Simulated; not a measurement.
# Angle-resolved view of bilayer T-NiO2

Wanted: the bands by layer, the work function or ionisation potential, and valence spectra of bilayer T-NiO2.

Method: DFT, LDA+U, plane-wave PAW, default files, scalar-relativistic.

This is a report of a sequence of runs, with most program output left out.

### Step 1. Set-up

The structure is trigonal, space group P-3m1 (No. 164). The conventional cell has a = 2.799 Å, b = 2.799 Å, c = 4.618 Å, α = 90.00°, β = 90.00°, γ = 120.00°. Nearest to Ni lie 6 O at 1.88 Å. O has 3 Ni at 1.88 Å nearest. Farther neighbours and most contacts between anions are not listed.

Coordinates:

```cif
data_structure
_symmetry_space_group_name_H-M 'P 1'
_symmetry_Int_Tables_number 1
_cell_length_a 2.7988
_cell_length_b 2.7988
_cell_length_c 4.6183
_cell_angle_alpha 90.000
_cell_angle_beta 90.000
_cell_angle_gamma 120.000
_cell_volume 31.33
loop_
_atom_site_label
_atom_site_type_symbol
_atom_site_fract_x
_atom_site_fract_y
_atom_site_fract_z
_atom_site_occupancy
Ni1 Ni 0.00000 0.00000 0.50000 1
O2 O 0.33333 0.66667 0.29396 1
O3 O 0.66667 0.33333 0.70604 1
```

### Step 2. The crystal that the slab is cut from

The crystal itself, as given and without relaxation, is the reference for what the surface changes.

input.yaml reads:

```yaml
crystal:
  lattice:
    - [2.798781865, 0.0, 0.0]
    - [-1.3993909325, 2.4238161948, 0.0]
    - [0.0, 0.0, 4.618273]
  atoms:
    - { symbol: Ni, position: [0.0, 0.0, 0.5], spin: 1.0 }
    - { symbol: O, position: [0.3333333333, 0.6666666667, 0.293961] }
    - { symbol: O, position: [0.6666666667, 0.3333333333, 0.706039] }
magnetization:
  spin_polarized: true
kpoints:
  mp_grid: { grid: [12, 12, 6] }
scf:
  occupations: { method: fermi_dirac, width: 0.02 }
  n_extra_bands: 12
hamiltonian:
  xc: lda
  pseudopotentials: { kind: paw }
  hubbard: [{ species: Ni, l: d, u_eff: 6.2 }]
output:
  forces: true
  stress: true
  efg: { contact_densities: true }
  dos:
    projected: true
    de: 0.05
    e_range: [-30, 12]
    nscf_kmesh: { grid: [18, 18, 10] }
```

On the command line:

```sh
$ dft run input.yaml --threads 4 --pin off --max-ram 12288MiB --backend cpu --events-out ev --progress --plain --runs-dir out
```

It took 9.2 s on 4 threads of Arm Neoverse V2, shared host; peak memory 0.55 GiB; 33 s of CPU time.

This step gave:

```
free energy                                    : -6877.7173 eV
Fermi energy                                   : 7.020 eV
symmetry operations                            : 12
pressure                                       : -10.39 GPa
gap on the k-mesh                              : 1.345 eV
zero of energy                                 : valence-band maximum
share of occupied states in no projected shell : 0.005 of the occupied states in the window
```

Simulated valence spectra by photon energy, shown to 13 eV, since a deeper line would dwarf them at some energies; the 100 % can be that line's tail at the edge; this run's widths, added to any smearing of the DOS itself: Gaussian 0.45 eV, Lorentzian 0.05 eV plus 0.05 an eV of depth. Intensity against binding energy, zero at the valence-band maximum; values in % of the maximum within 13 eV:

```csv
binding energy (eV),21.2 eV,40.8 eV,1486.7 eV,5950 eV,8047.8 eV
-1.0,1.09,1.23,0.848,1.16,1.29
-0.5,2.30,2.42,1.25,1.63,1.77
0.0,26.4,25.0,6.25,7.13,7.42
0.5,73.3,70.3,19.3,21.2,21.7
1.0,99.9,99.6,37.0,40.2,40.9
1.5,93.9,98.0,48.3,56.3,58.9
2.0,57.2,62.4,38.0,50.3,55.7
2.5,55.2,63.6,46.0,60.9,68.5
3.0,36.6,47.8,45.7,54.4,59.0
3.5,46.7,66.1,71.1,72.7,72.6
4.0,63.6,89.7,95.8,95.3,94.0
4.5,60.0,87.7,98.6,98.8,98.8
5.0,44.9,66.6,76.4,74.6,73.2
5.5,38.1,55.8,63.3,62.8,61.7
6.0,32.2,46.8,52.3,51.3,50.1
6.5,30.1,42.9,46.7,47.5,47.5
7.0,16.4,22.9,24.4,27.8,29.5
7.5,4.77,6.69,7.35,8.95,9.69
8.0,1.91,2.74,3.23,4.38,4.85
8.5,1.15,1.68,2.13,3.32,3.80
9.0,0.798,1.20,1.66,2.97,3.49
9.5,0.597,0.926,1.43,2.90,3.48
10.0,0.469,0.759,1.32,2.99,3.66
10.5,0.380,0.651,1.28,3.23,4.00
11.0,0.315,0.583,1.32,3.60,4.51
11.5,-,0.543,1.41,4.13,5.21
12.0,-,0.528,1.58,4.87,6.18
12.5,-,0.538,1.84,5.92,7.54
```

The spectra weight each projected shell by its atomic cross section (Dirac–Hartree–Slater) and angular factor, for unpolarised light with the analyser at 54.7° from the beam. Broadening, on top of any smearing of the DOS itself: a Gaussian of 0.45 eV and a Lorentzian of 0.05 eV plus 0.05 times the binding energy (full widths), Fermi edge at 77 K. Curves are cut 10 eV under the photon energy, above any shell that the free atom's threshold puts out of reach, or at the lower edge of the window: 11.2 eV at 21.2 eV, 20.3 eV at 40.8 eV, 20.3 eV at 1486.7 eV, 20.3 eV at 5950 eV and 20.3 eV at 8047.8 eV. Dipole terms alone, which is rough above 3 keV; no background, satellites or final-state effects.

Share of each shell in the spectrum's area (%), by photon energy:

| shell | 21.2 eV | 40.8 eV | 1486.7 eV | 5950 eV | 8047.8 eV |
| --- | --- | --- | --- | --- | --- |
| Ni 4s | 0.0 | 0.1 | 1.7 | 8.6 | 11.3 |
| Ni 3d | 15.3 | 35.1 | 57.1 | 24.0 | 17.7 |
| O 2s | 0.0 | 5.9 | 35.0 | 64.3 | 68.5 |
| O 2p | 84.7 | 58.9 | 5.9 | 2.8 | 2.2 |

The starting moments died away, so the state found is non-magnetic.

### Step 3. Relaxing the atoms

System of this step: NiO2. The cell holds 6 atoms: 4 O and 2 Ni. Its edges and angles: a = 2.799 Å, b = 2.799 Å, c = 21.521 Å, α = 90.0°, β = 90.0°, γ = 120.0°. It derives from NiO2. How the cell was made: sheets cut from a layered crystal; 2 sheets. Regions: L1, 1 atom (1 O); L2, 1 atom (1 Ni); L3, 1 atom (1 O); mid, 1 atom (1 O); rest, 2 atoms (1 Ni and 1 O). Vacuum lies along c.

The cut or typed positions aren't at rest, and spectra shift with geometry, so the relaxation comes first. A dispersion term is on, which sets the spacing of the sheets. Its parameters are those fitted for PBE, a rough choice beside LDA, which binds strongly by itself.

input.yaml reads:

```yaml
crystal:
  lattice:
    - [2.798781865, 0.0, 0.0]
    - [-1.399390933, 2.423816195, 0.0]
    - [0.0, 0.0, 21.5213617013]
  atoms:
    - { symbol: O, position: [0.666666667, 0.333333333, 0.65150904] }
    - { symbol: Ni, position: [0.0, 0.0, 0.607295093], spin: 1.0 }
    - { symbol: O, position: [0.333333333, 0.666666667, 0.563081146] }
    - { symbol: O, position: [0.666666667, 0.333333333, 0.436918854] }
    - { symbol: Ni, position: [0.0, 0.0, 0.392704907], spin: 1.0 }
    - { symbol: O, position: [0.333333333, 0.666666667, 0.34849096] }
magnetization:
  spin_polarized: true
kpoints:
  mp_grid: { grid: [12, 12, 1] }
scf:
  occupations: { method: fermi_dirac, width: 0.02 }
  n_extra_bands: 8
hamiltonian:
  xc: lda
  pseudopotentials: { kind: paw }
  dispersion: d3bj
  hubbard: [{ species: Ni, l: d, u_eff: 6.2 }]
output:
  forces: true
  write_potential: true
  volumetric_format: []
relax:
  f_tol: 0.03
  max_steps: 45
```

Elapsed: 39 s, on 4 threads; peak memory 0.6 GiB.

Step by step:

```csv
step,energy less that of the first step (eV),largest force component (eV/Å)
1,0.0000,0.7482
2,-0.0983,0.4225
3,-0.1453,0.0568
4,-0.1458,0.0071
4,-0.1458,0.0071
```

Forces are held to the 12 operations that the run works with; a distortion that breaks them can't arise in this run.

The atoms that moved most (Å):

```csv
atom,dx,dy,dz,length
O1,0.000,0.000,-0.381,0.381
O6,0.000,0.000,0.381,0.381
Ni5,0.000,0.000,0.341,0.341
Ni2,0.000,0.000,-0.341,0.341
O4,0.000,0.000,0.298,0.298
O3,0.000,0.000,-0.298,0.298
```

Final coordinates:

```xyz
6
Lattice="2.7988 0.0000 0.0000 -1.3994 2.4238 0.0000 0.0000 0.0000 21.5214" Properties=species:S:1:pos:R:3
O     1.3994    0.8079   13.6400
Ni    0.0000    0.0000   12.7283
O     0.0000    1.6159   11.8206
O     1.3994    0.8079    9.7007
Ni    0.0000    0.0000    8.7930
O     0.0000    1.6159    7.8814
```

Numbers from this step:

```yaml
free_energy: -13756.2927 eV
fermi_energy: -1.387 eV
gap_on_the_k_mesh: 1.224 eV
ionisation_potential_upper_face: 8.482 eV
upper_vacuum_level_less_the_lowest_empty_level_kohn_sham_affinity: 7.258 eV
ionisation_potential_lower_face: 8.482 eV
```

The relaxation ends 24 meV an atom lower, with a largest force component of 0.0071 eV/Å. No moment survives the cycle: this start ends non-magnetic.

### Step 4. Bands by layer

This is the main run. States are solved along the surface zone's path and weighed by where they lie along the normal, since photoemission sees the top layers.

input.yaml reads:

```yaml
crystal:
  lattice:
    - [2.7987818651, 3.0e-10, 0.0]
    - [-1.3993909328, 2.4238161947, 0.0]
    - [0.0, 0.0, 21.5213617013]
  atoms:
    - { symbol: O, position: [0.6666666667, 0.3333333333, 0.6337876934] }
    - { symbol: Ni, position: [0.0, 0.0, 0.5914280881], spin: 1.0 }
    - { symbol: O, position: [0.3333333333, 0.6666666667, 0.5492516498] }
    - { symbol: O, position: [0.6666666667, 0.3333333333, 0.4507483502] }
    - { symbol: Ni, position: [0.0, 0.0, 0.4085719119], spin: 1.0 }
    - { symbol: O, position: [0.3333333333, 0.6666666667, 0.3662123066] }
magnetization:
  spin_polarized: true
kpoints:
  mp_grid: { grid: [12, 12, 1] }
scf:
  occupations: { method: fermi_dirac, width: 0.02 }
  n_extra_bands: 8
hamiltonian:
  xc: lda
  pseudopotentials: { kind: paw }
  hubbard: [{ species: Ni, l: d, u_eff: 6.2 }]
output:
  forces: true
  write_potential: true
  volumetric_format: []
  efg: { contact_densities: true }
  dos:
    projected: true
    de: 0.05
    e_range: [-30, 12]
    method: { smearing: { sigma: 0.12, scheme: gaussian } }
  eigenstates:
    kpoints:
      - [0.33333333, 0.33333333, 0.0]
      - [0.31666667, 0.31666667, 0.0]
      - [0.3, 0.3, 0.0]
      - [0.28333333, 0.28333333, 0.0]
      - [0.26666667, 0.26666667, 0.0]
      - [0.25, 0.25, 0.0]
      # [... 40 more points ...]
      - [0.36666667, 0.26666667, 0.0]
      - [0.35, 0.3, 0.0]
    e_range: [-8.0, 6.0]
    unfold:
      supercell_matrix: [[1, 0, 0], [0, 1, 0], [0, 0, 1]]
      layers: { axis: 3, edges: [0.18035, 0.427996, 0.561684, 0.561784, 0.819649] }
```

It took 14 s on 4 threads; peak memory 0.68 GiB; 52 s of CPU time.

Numbers from this step:

* free energy: -13755.4395 eV
* share of occupied states in no projected shell: 0.0049 of the occupied states in the window
* upper vacuum level less the lowest empty level (Kohn–Sham affinity): 7.327 eV
* gap on the path: 1.155 eV

A(k,E), total, spin up over k along the path and E. Zero: valence-band maximum.

Values in eV⁻¹, 12 rows by 16 columns, each cell a mean:
```
3.67 3.72 3.68 3.26 2.77 1.55 0.58 0.92 2.26 1.89 1.75 2.19 2.38 2.82 3.69 3.68
0.66 0.61 0.64 0.85 0.51 0.27 0.22 0.24 0.39 1.10 1.18 0.60 0.33 0.35 0.46 0.64
0.18 0.20 0.30 0.59 1.06 1.08 0.78 0.96 1.09 0.69 0.35 0.20 0.16 0.16 0.18 0.18
0.27 0.73 1.80 2.27 2.59 2.89 3.28 3.04 2.77 2.47 1.58 0.92 0.42 0.38 0.32 0.26
2.21 2.15 2.02 3.42 3.55 4.04 4.41 4.36 3.63 3.87 3.14 1.78 1.77 2.38 2.80 2.27
3.34 2.80 3.14 1.56 2.08 1.76 1.33 1.43 2.19 1.95 2.96 4.00 3.10 2.34 2.04 3.23
2.09 2.30 1.83 2.11 0.78 0.34 0.35 0.34 0.40 1.10 2.01 2.93 3.68 2.93 2.72 2.18
4.59 4.25 2.67 1.11 0.91 1.57 2.40 2.00 0.95 0.49 0.48 1.14 3.22 4.74 4.83 4.57
2.83 3.44 2.83 2.31 3.54 3.19 2.36 2.76 3.78 3.92 3.51 4.09 3.53 3.20 3.23 2.83
2.05 1.76 3.05 4.24 1.78 0.61 0.50 0.53 0.91 2.94 4.94 4.48 3.72 2.71 1.66 2.04
1.39 1.72 2.36 2.53 3.70 4.53 4.64 4.62 4.21 2.63 1.14 0.49 0.40 1.15 2.07 1.50
3.41 2.92 2.24 2.14 2.27 2.18 2.07 2.10 2.29 2.18 1.53 0.39 0.13 0.29 1.61 3.27
```
Columns: k along the path (Å⁻¹) from 0 to 3.54; rows upwards: E (eV) from -7.09 to 2.13.

A(k,E), total, spin dn over k along the path and E. Zero: valence-band maximum.

Ten even steps from '_' (0.10 eV⁻¹) to '@' (7.71 eV⁻¹), each cell a mean:
```
================--==::..__..::==::......::::::----==++++====
============----::..____________::--::::::::::::::::::--====
____________..____________________..::::..__________________
____________________________________________________________
__________________..__________..____________________________
__________..::::::::::::::::::::::::....____________________
______..::--::----::::------::::----::::....________________
__..::--::::--==**####%%@@@@####**++==::....::..........____
------..::--++++----====--====----==++==::::....::--======--
**++========--....----::::::--==::..::++**----====----==++**
--::::--==......--..__________..----::::--**==----::....::--
::--==--....----__________________..::--========--::..::::::
::::..::----..__________________________..::====++==++++--::
++****++--..__________......________________..--==##**==++++
**++--------::::::==++######**==::..______::==++++++####****
--====--::::::--++++--::::::--++##**==--==++==--------------
::::==++++==--==::..____________..--**%%%%##**++==------::::
::::..::--++**==..______________..::++**++++++++==::....::::
..______..--====++--..........::++++--::::..____..--::..__..
....::----::::--==**%%%%%%%%%%**==--..______________::--::..
**++==--::::::--====----------====--..________________..==**
::::------::::::....::::::::::....::----..__________..----::
```
Columns: k along the path (Å⁻¹) from 0 to 3.54; rows upwards: E (eV) from -7.09 to 2.13.

A(k,E), top over k along the path and E. Zero: valence-band maximum.

Values in eV⁻¹, 12 rows by 16 columns, each cell a mean:
```
2.94 2.97 2.91 2.55 2.14 1.18 0.43 0.70 1.74 1.46 1.38 1.77 1.95 2.28 2.95 2.95
0.54 0.50 0.51 0.68 0.39 0.19 0.15 0.17 0.28 0.89 0.99 0.50 0.27 0.28 0.37 0.52
0.14 0.16 0.22 0.40 0.64 0.59 0.42 0.52 0.63 0.46 0.25 0.15 0.12 0.12 0.14 0.14
0.21 0.53 1.25 1.59 1.93 2.03 2.02 2.01 2.04 1.75 1.05 0.58 0.27 0.25 0.23 0.20
1.71 1.59 1.48 2.48 2.45 2.82 3.21 3.10 2.48 2.71 2.29 1.34 1.24 1.74 2.10 1.75
2.38 2.03 2.31 1.13 1.41 1.11 0.81 0.87 1.45 1.39 2.15 2.91 2.34 1.70 1.44 2.31
1.47 1.72 1.44 1.57 0.56 0.26 0.27 0.26 0.29 0.80 1.53 2.25 2.70 2.19 2.05 1.53
3.84 3.53 2.13 0.87 0.75 1.38 2.17 1.79 0.81 0.39 0.38 0.96 2.83 3.92 3.96 3.82
2.40 2.75 2.25 1.87 3.01 2.83 2.13 2.47 3.28 3.25 2.90 3.40 2.88 2.61 2.62 2.41
1.35 1.27 2.44 3.48 1.50 0.53 0.43 0.46 0.78 2.47 4.03 3.50 2.78 2.06 1.18 1.35
1.10 1.35 1.88 2.11 3.16 3.90 4.01 3.99 3.60 2.20 0.88 0.37 0.30 0.86 1.61 1.19
2.69 2.32 1.81 1.75 1.85 1.77 1.68 1.70 1.86 1.79 1.25 0.31 0.10 0.22 1.26 2.57
```
Columns: k along the path (Å⁻¹) from 0 to 3.54; rows upwards: E (eV) from -7.09 to 2.13.

A(k,E), middle over k along the path and E. Zero: valence-band maximum.

Ten even steps from '0' (0.05 eV⁻¹) to '9' (5.18 eV⁻¹), each cell a mean:
```
333333332310001321111112223333
222222221000000022111111111222
000000000000000000110000000000
000000000000000000000000000000
000000001110001110000000000000
000001222233333222210000000000
000123222223332222222100000000
002221235679997664321222222100
222113454343234444542111123332
443334211443334421255221222344
322331013101110133213644322123
233211230000000001233345421232
111122100000000000000122334321
333320000000000000000001244333
322222211122222210000122234433
123211122210001233222332222211
223443221000000002354333222222
332123420000000001334555421233
100012222100000122221100122001
111221112334443321100000001211
443211112221112221100000000134
122221111111111111111000000221
```
Columns: k along the path (Å⁻¹) from 0 to 3.54; rows upwards: E (eV) from -7.09 to 2.13.

Peaks of A(k,E) at the labelled points: for each region the eleven nearest the zero at most, each over 6 % of that point's highest, and the highest may be left out; weight and spread sum the levels within three half widths or 0.3 eV, so near peaks share levels. Peaks of the spectral function, the first 40 of 80 rows:

```
point  weight on  E (eV)  A (1/eV)  weight near the peak  rms spread of levels (eV)
    K      total   -5.33      5.38                     4                      0.197
    K      total   -4.93      5.55                     4                      0.197
    K      total   -4.13        11                     8                      0.163
    K      total   -3.81     12.71                    12                      0.234
    K      total   -3.61     11.99                     8                      0.123
    K      total   -2.83     5.682                     2                          0
    K      total   -2.37     6.045                     2                          0
    K      total   -1.87     11.12                     8                      0.141
    K      total   -1.63     10.84                     8                      0.141
    K      total    1.59     9.624                     8                      0.197
    K      total    1.97     9.621                     8                      0.197
    K        top   -5.33     1.612                 1.251                      0.196
    K        top   -4.93     1.958                 1.251                      0.196
    K        top   -4.13     4.946                 3.485                      0.162
    K        top   -3.81     5.263                 5.189                      0.238
    K        top   -3.61     5.037                 3.325                      0.123
    K        top   -2.83     1.919                 0.653                          0
    K        top   -2.35     1.827                  0.54                          0
    K        top   -1.87     4.207                 3.097                      0.141
    K        top   -1.63      4.23                 3.097                      0.141
    K        top    1.59     3.987                 3.211                      0.197
    K        top    1.97     3.732                 3.211                      0.197
    K     middle   -5.33      2.36                 1.642                      0.194
    K     middle   -4.95      1.83                 1.642                      0.194
    K     middle   -4.13     1.501                  1.27                      0.154
    K     middle   -3.81     2.461                 1.935                      0.211
    K     middle   -3.61     2.159                 1.498                      0.122
    K     middle   -2.83     1.966                 0.732                          0
    K     middle   -2.37     2.575                 0.983                          0
    K     middle   -1.87      3.04                 2.034                       0.14
    K     middle   -1.63      2.67                 2.034                       0.14
    K     middle    1.59     1.949                 1.831                      0.195
    K     middle    1.97     2.467                 1.831                      0.195
    Γ      total   -6.91     5.169                     2                          0
    Γ      total   -6.17     19.87                    10                      0.048
    Γ      total   -4.03     17.14                     8                      0.006
    Γ      total   -1.95     5.023                     2                          0
    Γ      total   -0.95     18.63                    12                       0.11
    Γ      total   -0.19     5.263                     2                          0
    Γ        top   -6.91     2.003                 0.756                          0
```

The DOS has structure finer than the step of the table below, so its rows give means over 1 eV, whole bins alone (the curve runs from -21.2 to 9.18 eV). Peaks (eV: height): total -17.0: 8.93, -4.7: 9.15, -4.2: 9.22, 2.3: 8.33; O 2p -1.6: 5.71, -0.9: 6.12, 1.7: 4.35, 2.3: 5.02; Ni 3d -5.8: 3.45, -4.7: 5.74, -4.2: 6.06, 1.7: 3.44; O 2s -17.0: 8.00; Ni 4s -19.1: 0.358, -18.8: 0.366, -4.7: 0.191, 8.6: 0.145.

* holds the states left over by the projection beside any projected weight of its own. The DOS by E, zero at the valence-band maximum; means over each step; values in states/eV/cell:

```csv
E (eV),total,O 2p,Ni 3d,O 2s,Ni 4s,Ni 4p*
-20,0.0171,4.8e-4,1.8e-4,0.0101,0.00633,5.4e-6
-19,0.976,0.0376,0.0111,0.644,0.280,0.00165
-18,1.94,0.0757,0.0461,1.58,0.227,0.00619
-17,4.94,0.0674,0.355,4.46,0.0345,0.00846
-16,0.129,4.2e-4,0.00375,0.124,6.2e-5,2.2e-4
-15,0,0,0,0,0,0
-14,0,0,0,0,0,0
-13,0,0,0,0,0,0
-12,0,0,0,0,0,0
-11,0,0,0,0,0,0
-10,0,0,0,0,0,0
-9,0,0,0,0,0,0
-8,0.317,0.135,0.163,0.00521,0.0125,0.00138
-7,3.42,1.35,1.95,0.0472,0.0437,0.0228
-6,4.25,1.55,2.57,0.0807,0.0293,0.0205
-5,6.60,2.36,4.03,0.0560,0.116,0.0282
-4,5.89,2.05,3.66,0.105,0.0461,0.0337
-3,3.98,2.15,1.59,0.0819,0.111,0.0397
-2,5.59,3.87,1.48,0.142,0.0368,0.0613
-1,5.08,4.23,0.737,0.0611,0.00612,0.0470
0,0.873,0.789,0.0640,0.0123,0.00230,0.00508
1,0.944,0.457,0.436,0.0424,8.0e-4,0.00721
2,6.77,3.86,2.74,0.123,0.00276,0.0393
3,0.289,0.177,0.111,1.7e-4,1.9e-5,8.3e-4
4,0,0,0,0,0,0
5,0,0,0,0,0,0
6,0,0,0,0,0,0
7,1.1e-4,0,0,1.7e-5,3.0e-5,6.7e-5
8,0.337,0.00639,1.0e-4,0.0286,0.0648,0.238
```

(Part 1 of 2 ends here.)

[Logs are printed without paths, hosts, clocks, repeated set-up lines and the standing remarks that a program may print on its own settings, such as how far it seeks lower states.]

[Hosts, paths, dates, database ids (printed as entryN), source tags and the programs' standing remarks are cut or masked in the printed files.]

[Maps of the electrostatic potential energy from the program leave out the sawtooth potential of an applied field or a dipole correction, so their vacuum need not be flat; work functions include it.]
